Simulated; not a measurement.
# Calculated records

## Convergence of a linear-scaling basis for amorphous Si (132 atoms)

The cell holds 132 atoms: 132 Si. Cell: a = 13.966 Å, b = 13.966 Å, c = 13.966 Å, α = 90.0°, β = 90.0°, γ = 90.0°. 132 atoms (132 Si) placed at random at 2.26 g/cm^3, melted at 2500 K for 20 ps at fixed volume with the modified Tersoff potential (Kumagai, Izumi, Hara and Sakai, Comput. Mater. Sci. 39, 457 (2007)). Quenched from 2500 K to 300 K at 20 K/ps and fixed volume, held 5 ps. The density is a measured one.

- method: Kohn-Sham DFT, PBE, PAW (set soft_2), plane waves (and 3 further levels or steps)
- program: unnamed code
- settings of one run: cutoff 420 eV, 1×1×1 k-mesh, Fermi-Dirac occupations, smearing width 0.05 eV, threads 4, repeats 1×1×1, PAW set soft 2
- cost: 10 runs, 15 min in all on 4 threads of Arm Neoverse V2, shared host (the runs of this entry)
- notes: One k-point samples the zone, so gaps and level spacings can miss the band edges. The pressure of a single frame lacks the kinetic term. Only the Γ point is sampled, in a cell whose shortest periodic width is 14 Å, which is coarse for a cell with partly filled levels.
- free energy per atom: -635.5522 eV/atom
- pressure: -0.4375 GPa
- r.m.s. force component: 0.4758 eV/Å
- wall time of the 10 DFT runs: 15 min

Against plane waves at 420 eV, the forces differ by 0.29 meV/Å (0.062 %) with support functions medium, and by 0.09 meV/Å in the closest run (support functions high). At 132 atoms the fastest of the runs at a preset level, support functions low, takes roughly 1.5 times the time of plane waves (whose run also made extra analyses, so the like-for-like ratio is larger), in 9 SCF cycles against 10.

[Hosts, paths, dates, database ids (printed as entryN), source tags and the programs' standing remarks are cut or masked in the printed files.]
